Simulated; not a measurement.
# BN (F-43m): modes against biaxial strain in the (001) plane, part 2 of 2

Wanted: the shifts of the zone-centre modes of BN (F-43m) with strain.

DFT LDA, scalar-relativistic, plane waves, PAW; PAW set soft_1.

So far, highest optical mode at the zone centre (no LO-TO term) (cm⁻¹): step 5 (zone-centre response at rest) 1067.

**7. Zone-centre modes of the member: biaxial strain of +4 % in the (001) plane**

The zone-centre modes follow for biaxial strain of +4 % in the (001) plane, with the response to a field.

input.yaml reads:

```yaml
crystal:
  lattice:
    - [0.0, 1.8615223281, 1.7561079107]
    - [1.8615223281, 0.0, 1.7561079107]
    - [1.8615223281, 1.8615223281, 0.0]
  atoms:
    - { symbol: B, position: [0.0, 0.0, 0.0] }
    - { symbol: "N", position: [0.25, 0.25, 0.25] }
kpoints:
  mp_grid: { grid: [12, 12, 12] }
hamiltonian:
  xc: lda
  pseudopotentials: { kind: paw, paw: { folder: soft_1 }, xc_functional: pbe }
scf:
  occupations: { method: fixed }
output:
  eigenvalues: true
phonons:
  method: dfpt
  dielectric: true
  rigid_motions: translations
```

Command:

```console
dft run input.yaml --threads 4 --pin off --max-ram 10240MiB --backend cpu --events-out ev --progress --plain --runs-dir out
```

Numbers of over 12 decimals in the logs are rounded to 6 here.

The log of the run:

```text
[...]
Crystal: 2 atoms, lattice volume = 12.171 Å³
Basis set: ecut = 420 eV, 257 PW (Γ), exchange–correlation on 36×36×36 points (8 copies of the dense FFT grid, shifted against one another)
Bands: 8, of which v1, the nominal top of the filled ones, is band 4 counted from 1 (3 counted from 0)
Symmetry: 8 space group operations
k-points: 868 of 1728 (irreducible under 1 space group operation, time reversal used)
[...]
SCF iter   1: F=—  HF=-527.053434 eV  |F-HF|=—  |Δ(HF+E_count)|=         —  Δρ=1.37e-1  dr2=1.86e0  ethr=3.10e-3  ⟨swp⟩=3.9  Hψ=39224  notcnv=0  defer=1578
[...]
SCF iter   8: F=-526.373365 eV  HF=-526.373365 eV  |F-HF|=2.05e-11  |Δ(HF+E_count)|=  5.36e-10  Δρ=1.28e-6  dr2=4.99e-11  ethr=1.25e-12  ⟨swp⟩=4.9  Hψ=32735  notcnv=0
SCF 1 converged in 8 iterations: F = -526.373365 eV  dr2 = 4.99e-11
[...]
SCF converged after 8 iterations
Free energy (F): -526.373365 eV
[...]
Internal energy: -526.373365 eV  (E = F + TS)
E sigma→0 (E₀):  -526.373365 eV
Fermi energy:    10.786422 eV
[...]
--- Band table (eV; the first three rows and the last of 868) ---
[...]
k mesh reduced under 1 symmetry operation, with k and −k counted as one. Each operation leaves every solved perturbation unchanged. A smaller set is not considered because the run solves the response to a homogeneous field
  ASR residual: 3.304e-4 → 0.000e0 eV/Å²; symmetrization residual: 3.421e-7 eV/Å²
  ASR residual per site (eV/Å²): 2.34e-4 3.30e-4
  Γ frequencies (cm⁻¹): 0.00 0.00 0.00 970.97 970.97 1010.16
  ε∞ (high-frequency dielectric tensor):
        4.732067    -0.000000     0.000000
        0.000000     4.732067     0.000000
        0.000000    -0.000000     4.466831
  ε⁰ (static dielectric tensor: ions relaxed, cell fixed):
        7.458769    -0.000000     0.000000
       -0.000000     7.458769    -0.000000
        0.000000    -0.000000     6.594741
  ε⁰ − ε∞ (ionic part):
        2.726702    -0.000000    -0.000000
       -0.000000     2.726702    -0.000000
       -0.000000    -0.000000     2.127910
[...]
Born effective charges Z* (e; rows j = field, columns β = displacement):
    site 0:
         1.96962   -0.00000   -0.00000
        -0.00000    1.96962   -0.00000
        -0.00000    0.00000    1.81019
    site 1:
        -1.96962    0.00000    0.00000
         0.00000   -1.96962    0.00000
         0.00000   -0.00000   -1.81019
  Z* charge neutrality: 2.939e-6 e pre-enforcement
[...]
optical modes at Γ without the LO–TO term, one row a degenerate level:
      ω (cm⁻¹)  modes    IR ((D/Å)²/amu)
        970.97      2            29.3385
       1010.16      1            12.3905
  optical modes at Γ + LO–TO along q̂ = [1.0000, 0.0000, 0.0000]:
      ω (cm⁻¹)  modes    IR ((D/Å)²/amu)
        970.97      1            14.6692
       1010.16      1            12.3905
       1219.03      1            14.6692
  optical modes at Γ + LO–TO along q̂ = [0.0000, 1.0000, 0.0000]:
      ω (cm⁻¹)  modes    IR ((D/Å)²/amu)
        970.97      1            14.6692
       1010.16      1            12.3905
       1219.03      1            14.6692
  optical modes at Γ + LO–TO along q̂ = [0.0000, 0.0000, 1.0000]:
      ω (cm⁻¹)  modes    IR ((D/Å)²/amu)
        970.97      2            29.3385
       1227.40      1            12.3905
```

It took 35 s on 4 threads of AMD EPYC (Zen 3), shared host; peak memory 0.59 GiB.

Numbers from this step:

```yaml
sum_rule_residual_before_enforcement: 3.30e-4 eV/Å²
miss_of_the_charge_sum_rule: 2.94e-6 e
point_group: -42m
highest_optical_mode_at_the_zone_centre_no_lo_to_term: 1010 cm⁻¹
lowest_optical_zone_centre_mode: 971.0 cm⁻¹
mean_high_frequency_dielectric_constant: 4.644
largest_born_charge_third_of_the_trace: 1.916 e
mean_static_dielectric_constant: 7.171
top_of_the_zone_centre_spectrum_with_the_field: 1227 cm⁻¹
```

Without the LO-TO term. Patterns of degenerate modes are one choice out of their space. Modes at Γ, with each element's share of the kinetic energy:

| mode | frequency (cm⁻¹) | symmetry | B % | N % |
| --- | --- | --- | --- | --- |
| 1 | 0.0 | acoustic | 44 | 56 |
| 2 | 0.0 | acoustic | 44 | 56 |
| 3 | 0.0 | acoustic | 44 | 56 |
| 4 | 971.0 | E | 56 | 44 |
| 5 | 971.0 | E | 56 | 44 |
| 6 | 1010.2 | B2 | 56 | 44 |

Transverse modes. Infrared lines, with heights relative to the strongest:

| position (cm⁻¹) | label | relative intensity |
| --- | --- | --- |
| 971 | E | 100 |
| 1010 | B2 | 42 |

Without the LO-TO term the lowest optical mode is real, 971 cm⁻¹, and the highest lies at 1010.2 cm⁻¹.

For the highest optical mode at the zone centre (no LO-TO term), step 5 gave 1067 cm⁻¹; this run, with strain 4 %, gives 1010 cm⁻¹ (-5 %).

**8. Relaxation of a member: biaxial strain of -4 % in the (001) plane**

The cell takes a biaxial strain of -4 % in the (001) plane. The strained lengths are held, while the rest of the cell and the atoms relax.

input.yaml, the sections that differ from step 7:

```yaml
crystal:
  lattice:
    - [0.0, 1.7183283026, 1.8143959494]
    - [1.7183283026, 0.0, 1.8143959494]
    - [1.7183283026, 1.7183283026, 0.0]
  atoms:
    - { symbol: B, position: [0.0, 0.0, 0.0] }
    - { symbol: "N", position: [0.25, 0.25, 0.25] }
  conventional_axes: [[-1, 1, 1], [1, -1, 1], [1, 1, -1]]
output:
  forces: true
  stress: true
  eigenvalues: true
relax:
  adjacent_minimum: "off"
  f_tol: 0.001
  max_steps: 60
  cell: { stress_tol: 0.01, fix: [a, b, gamma] }
# kpoints, hamiltonian, scf: as in step 7
# phonons: removed
```

The log of the run:

```text
[...]
Crystal: 2 atoms, lattice volume = 10.715 Å³
Basis set: ecut = 420 eV, 199 PW (Γ)
Bands: 8, of which v1, the nominal top of the filled ones, is band 4 counted from 1 (3 counted from 0)
Symmetry: 8 space group operations
[...]
k-points: 163 of 1728 (time reversal used)
[...]
P = ⅓ Tr σ = 28.6126 GPa (286.126 kbar)
--- Band table (eV; the first three rows and the last of 163) ---
[...]
--- Relaxed structure (6 steps of the walk, 6 accepted, 2 SCFs on fresh bases) ---
[...]
cell:  # Å, volume = 10.7621 Å³
    - [0, 1.7183283026, 1.822438]
    - [1.7183283026, 0, 1.822438]
    - [1.7183283026, 1.7183283026, 0]
  atoms:
    - { symbol: B, position: [0, 0, 0] }
    - { symbol: N, position: [0.25, 0.25, 0.25] }
[key lines of the parts left out:]
SCF converged after 4 iterations
Free energy (F): -526.355945 eV
Fermi energy:    12.698260 eV
```

Elapsed: 16 s, on 4 threads; peak memory 0.32 GiB.

The steps of the relaxation:

| step | energy less that of the first step (eV) | largest force component (eV/Å) | pressure (GPa) | volume (Å³) |
| --- | --- | --- | --- | --- |
| 1 | 0.0000 | 0.0000 | 30.86 | 10.71 |
| 2 | -0.0004 | 0.0000 | 29.27 | 10.75 |
| 3 | -0.0004 | 0.0000 | 28.61 | 10.76 |
| 4 | -0.0004 | 0.0000 | 28.60 | 10.76 |
| 5* | -0.0007 | 0.0000 | 28.65 | 10.76 |
| 6 | -0.0007 | 0.0000 | 28.62 | 10.76 |
| 7 | -0.0007 | 0.0000 | 28.61 | 10.76 |
| 8* | -0.0007 | 0.0000 | 28.61 | 10.76 |

Relaxation steps marked * repeat the geometry before them on a plane-wave basis chosen anew for their cell, so energy and pressure can jump there.

Forces are held to the 8 operations that the run works with; a distortion that breaks them can't arise in this run.

| conventional cell, symmetrised | before | after | change |
| --- | --- | --- | --- |
| a (Å) | 2.430 | 2.430 | -0.0 % |
| b (Å) | 2.430 | 2.430 | -0.0 % |
| c (Å) | 3.629 | 3.645 | +0.4 % |
| volume (Å³/atom) | 5.36 | 5.38 | +0.4 % |

Final coordinates:

```xyz
2
Lattice="0.0000 1.7183 1.8224 1.7183 0.0000 1.8224 1.7183 1.7183 0.0000" Properties=species:S:1:pos:R:3 pbc="T T T"
B     0.0000    0.0000    0.0000
N     0.8592    0.8592    0.9112
```

This step gave:

| Property | Result |
| --- | --- |
| pressure | 28.61 GPa |
| gap on the k-mesh | 3.882 eV |
| volume per atom | 5.381 Å³ |

The forces vanish by symmetry.

**9. Modes of this member: biaxial strain of -4 % in the (001) plane**

The zone-centre modes follow for biaxial strain of -4 % in the (001) plane, with the response to a field.

input.yaml, the sections that differ from step 8:

```yaml
crystal:
  lattice:
    - [0.0, 1.7183283026, 1.8224382523]
    - [1.7183283026, 0.0, 1.8224382523]
    - [1.7183283026, 1.7183283026, 0.0]
  atoms:
    - { symbol: B, position: [0.0, 0.0, 0.0] }
    - { symbol: "N", position: [0.25, 0.25, 0.25] }
output:
  eigenvalues: true
phonons:
  method: dfpt
  dielectric: true
  rigid_motions: translations
# kpoints, hamiltonian, scf: as in step 8
# relax: removed
```

The log of the run:

```text
[...]
Crystal: 2 atoms, lattice volume = 10.762 Å³
Basis set: ecut = 420 eV, 199 PW (Γ), exchange–correlation on 36×36×36 points (8 copies of the dense FFT grid, shifted against one another)
Bands: 8, of which v1, the nominal top of the filled ones, is band 4 counted from 1 (3 counted from 0)
Symmetry: 8 space group operations
k-points: 868 of 1728 (irreducible under 1 space group operation, time reversal used)
[...]
optical modes at Γ + LO–TO along q̂ = [1.0000, 0.0000, 0.0000]:
      ω (cm⁻¹)  modes    IR ((D/Å)²/amu)
[...]
optical modes at Γ + LO–TO along q̂ = [0.0000, 1.0000, 0.0000]:
      ω (cm⁻¹)  modes    IR ((D/Å)²/amu)
[...]
1155.15      1            12.3113
       1372.53      1            12.3113
  optical modes at Γ + LO–TO along q̂ = [0.0000, 0.0000, 1.0000]:
      ω (cm⁻¹)  modes    IR ((D/Å)²/amu)
       1155.15      2            24.6226
       1374.06      1            14.5754
[key lines of the parts left out:]
SCF converged after 7 iterations
Free energy (F): -526.355946 eV
Fermi energy:    12.698256 eV
```

Wall time 38 s (4 threads); peak memory 0.56 GiB.

This step gave:

* sum-rule residual before enforcement: 7.69e-5 eV/Å²
* miss of the charge sum rule: 2.45e-6 e
* highest optical mode at the zone centre (no LO-TO term): 1155 cm⁻¹
* lowest optical zone-centre mode: 1130 cm⁻¹
* mean high-frequency dielectric constant: 4.533
* largest Born charge (third of the trace): 1.857 e
* mean static dielectric constant: 6.507
* top of the zone-centre spectrum with the field: 1374 cm⁻¹

Without the LO-TO term. Patterns of degenerate modes are one choice out of their space. The modes at Γ (shares of kinetic energy by element, %):

| mode | frequency (cm⁻¹) | symmetry | B % | N % |
| --- | --- | --- | --- | --- |
| 1 | 0.0 | acoustic | 44 | 56 |
| 2 | 0.0 | acoustic | 44 | 56 |
| 3 | 0.0 | acoustic | 44 | 56 |
| 4 | 1129.5 | B2 | 56 | 44 |
| 5 | 1155.2 | E | 56 | 44 |
| 6 | 1155.2 | E | 56 | 44 |

Transverse modes. Lines of the infrared spectrum (strongest = 100):

| position (cm⁻¹) | label | relative intensity |
| --- | --- | --- |
| 1130 | B2 | 59 |
| 1155 | E | 100 |

Without the LO-TO term the lowest optical mode is real, 1130 cm⁻¹, and the highest lies at 1155.2 cm⁻¹.

Between step 5 and this run (strain -4 %) the value for the highest optical mode at the zone centre (no LO-TO term) moves from 1067 cm⁻¹ to 1155 cm⁻¹ (+8 %).

**10. All members side by side**

The members are set side by side, also those not shown above.

Stress is positive in compression; energies are extrapolated to zero smearing, and E0 is that at rest; the axis is the normal of the plane; the edges not held and the atoms are relaxed in each cell. State of the crystal along the series:

| strain (%) | in-plane stress (GPa) | free strain along [001] (%) | E - E0 (meV/atom) | gap on mesh (eV) | ε∞ along the axis | ε∞ across the axis, mean | ε0 along the axis | ε0 across the axis, mean | largest Born charge in size, a third of the trace (e) | top mode with the field, highest of q along x, y and z (cm⁻¹) |
| --- | --- | --- | --- | --- | --- | --- | --- | --- | --- | --- |
| -4 | 42.92 | 1.816 | 57.61 | 3.882 | 4.718 | 4.441 | 6.982 | 6.269 | 1.857 | 1374 |
| -3 | 31 | 1.367 | 31.75 | 4.014 | 4.675 | 4.468 | 6.914 | 6.37 | 1.861 | 1354 |
| -2 | 19.92 | 0.915 | 13.8 | 4.142 | 4.635 | 4.498 | 6.851 | 6.482 | 1.865 | 1335 |
| -1 | 9.593 | 0.4591 | 3.382 | 4.269 | 4.599 | 4.531 | 6.795 | 6.606 | 1.871 | 1316 |
| 0 | -0.007876 | 0 | 0 | 4.389 | 4.566 | 4.566 | 6.744 | 6.744 | 1.877 | 1296 |
| 1 | -8.938 | -0.4652 | 3.241 | 4.107 | 4.536 | 4.604 | 6.698 | 6.896 | 1.885 | 1278 |
| 2 | -17.24 | -0.935 | 12.73 | 3.84 | 4.51 | 4.644 | 6.658 | 7.065 | 1.895 | 1261 |
| 3 | -24.97 | -1.409 | 28.07 | 3.59 | 4.487 | 4.687 | 6.624 | 7.252 | 1.905 | 1244 |
| 4 | -32.14 | -1.889 | 48.9 | 3.356 | 4.467 | 4.732 | 6.595 | 7.459 | 1.917 | 1227 |

Without the LO-TO term; optical modes are counted from below at rest and tracked from member to member by their patterns, and modes that stay within 0.3 cm⁻¹ of each other stand once; labels, where given, are those at rest; the edges not held and the atoms are relaxed in each cell. Optical modes along the series:

| strain (%) | optical mode 1 T2, doublet (cm⁻¹) | optical mode 2 T2, singlet (cm⁻¹) |
| --- | --- | --- |
| -4 | 1155 | 1130 |
| -3 | 1134 | 1113 |
| -2 | 1112 | 1097 |
| -1 | 1090 | 1082 |
| 0 | 1067 | 1067 |
| 1 | 1043 | 1052 |
| 2 | 1020 | 1038 |
| 3 | 995.6 | 1024 |
| 4 | 971 | 1010 |

Value and slope at zero strain of a cubic (a lower polynomial where under five rows exist) through the rows within 2 % of rest. Slopes at rest:

| mode | frequency (cm⁻¹) | shift per percent of strain (cm⁻¹) | shift per GPa of compressive stress (cm⁻¹) |
| --- | --- | --- | --- |
| optical mode 1 T2, doublet | 1067 | -23.04 | 2.49 |
| optical mode 2 T2, singlet | 1067 | -14.91 | 1.61 |

**11. What came out**

```yaml
members: 9
highest_optical_mode_at_the_zone_centre_no_lo_to_term_at_rest: 1067 cm⁻¹
biaxial_modulus_in_the_001_plane: 926 GPa
optical_mode_1_t2_doublet_shift_per_percent: -23.04 cm⁻¹
optical_mode_2_t2_singlet_shift_per_percent: -14.91 cm⁻¹
```

**Reading.** The stress changes by 9.26 GPa for each percent, a biaxial modulus of 926 GPa in the (001) plane. For each percent the free edge responds with -0.46 %. The strain lowers the symmetry: the level at 1066.7 cm⁻¹ splits, into 1155.2 and 1129.5 cm⁻¹ at -4 %. The fastest shift in the table of slopes is -23.0 cm⁻¹ for each percent (optical mode 1 T2, doublet), or 2.5 cm⁻¹ for each GPa of compressive stress. For small strain, the measured shift of a line that Raman or infrared light can see, divided by its slope, estimates the stress, if the state of stress is of this kind. For infrared-active modes these slopes hold for the transverse lines; longitudinal ones carry the field and shift otherwise. These are harmonic frequencies at zero temperature: anharmonic shifts, linewidths and thermal expansion are left out. The PAW files were made for PBE; the program adapts parts of them to the functional of the run, but their partial waves stay those of PBE, an approximation that was not tested in this session. Only the zone centre was solved, so an instability at another wavevector cannot show here.

[Logs are printed without paths, hosts, clocks, repeated set-up lines and the standing remarks that a program may print on its own settings, such as how far it seeks lower states.]

[Hosts, paths, dates, database ids (printed as entryN), source tags and the programs' standing remarks are cut or masked in the printed files.]
